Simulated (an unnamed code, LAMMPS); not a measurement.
## Free surface of aqueous N(CH3)4+ and formate, 4.3 mol of salt per kg of water at 300 K (180 atoms): a reference run and its variants

The cell holds 180 atoms: 15 C, 3 N, 117 H and 45 O. Cell: a = 11.092 Å, b = 11.092 Å, c = 24.166 Å, α = 90.0°, β = 90.0°, γ = 90.0°. 39 H2O, 3 N(CH3)4+, 3 formate placed at random, at 1.01 g/cm³, as a film with 10 Å of vacuum; overlaps pushed apart, then 10 ps at 340 K with MMFF94 bonds, angles, torsions, charges and radii (Halgren, J. Comput. Chem. 17, 490 (1996)) in harmonic and 12-6 forms; SPC/E water (Berendsen, Grigera and Straatsma, J. Phys. Chem. 91, 6269 (1987)). Snapshot after 20 ps at 300 K and fixed volume. Vacuum lies along c.

Geometry: as in the input.

Reference run: Kohn-Sham DFT, PBE+D4, PAW (set soft_2), plane waves (unnamed code), cutoff 420 eV, Γ point, fixed occupations.

| Property | Result |
| --- | --- |
| r.m.s. force component | 0.7194 eV/Å |
| gap (highest filled to lowest empty level) | 3.071 eV |
| SCF cycles | 9 |
| time | 26 s on 8 threads of Intel Xeon Platinum 8259CL at 2.50GHz (Skylake/Cascade Lake), shared host |

Variants, in no order:
A. k-mesh 2×2×1
B. functional LDA (no dispersion)
C. own harder PAW set (930 eV)

**Question.** Rank the variants by how far their forces lie from the reference's, least first.

A, C, B.

| variant | Δ force, r.m.s. (meV/Å) | share of r.m.s. force (%) |
| --- | --- | --- |
| A. k-mesh 2×2×1 | 1.37 | 0.191 |
| C. own harder PAW set (930 eV) | 9.93 | 1.38 |
| B. functional LDA (no dispersion) | 214 | 29.8 |

[Hosts, paths, dates, database ids (printed as entryN), source tags and the programs' standing remarks are cut or masked in the printed files.]

[The MMFF94 radii named for the starting cell were scaled by 0.96; in molecules described by MMFF94, hydrogen bound to N, O or S took a small fixed 12-6 site in their place.]
